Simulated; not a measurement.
Computed results, one entry a study.

```
AlN (P6_3mc): phonons and vibrational spectra
1.0
     3.08863    0.00000    0.00000
    -1.54431    2.67483    0.00000
     0.00000    0.00000    4.94312
Al N
2 2
Direct
  0.33333 0.66667 0.99901
  0.66667 0.33333 0.49901
  0.33333 0.66667 0.38099
  0.66667 0.33333 0.88099
# method: DFT LDA, scalar-relativistic, plane waves, PAW; PAW set soft_1
# program: unnamed code
# settings of one run: cutoff 420 eV, 12×12×6 k-mesh, 3×3×2 q-mesh, fixed occupations, PAW set soft 1
# cost: 7 runs, 4.5 min in all on 4 threads of Arm Neoverse V1, shared host (the runs of this entry)
# notes: The database entry behind the starting cell differs from later determinations by our own check (inner coordinate u about 0.002 short). The program’s warnings: phonon interpolation lacks quadrupole term. The program warns that the interpolation holds no quadrupole term, so branches close to Γ can be off in this crystal. The PAW files were made for PBE and serve the other functionals too. With the macroscopic field of the longitudinal modes the top of the zone-centre spectrum lies at 916 cm⁻¹, against 730 cm⁻¹ without it. These are harmonic frequencies at zero temperature: anharmonic shifts, linewidths and thermal expansion are left out.
# space group after relaxation (within 0.01 Å): P6_3mc
# volume per atom: 10.2 Å³
# gap on the k-mesh: 4.42 eV
# highest optical mode at the zone centre (no LO-TO term): 730 cm⁻¹
# top of the zone-centre spectrum with the field: 916 cm⁻¹
# lowest optical zone-centre mode: 240 cm⁻¹
# mean high-frequency dielectric constant: 4.47
# mean static dielectric constant: 8.51
# largest Born charge (third of the trace): 2.58 e
# lowest mode on the q mesh (acoustic modes at Γ apart): 175 cm⁻¹
# highest frequency on the path or at a solved wavevector: 916 cm⁻¹
# imaginary modes on the 3×3×2 q mesh: none
```

[Logs are printed without paths, hosts, clocks, repeated set-up lines and the standing remarks that a program may print on its own settings, such as how far it seeks lower states.]

[Hosts, paths, dates, database ids (printed as entryN), source tags and the programs' standing remarks are cut or masked in the printed files.]
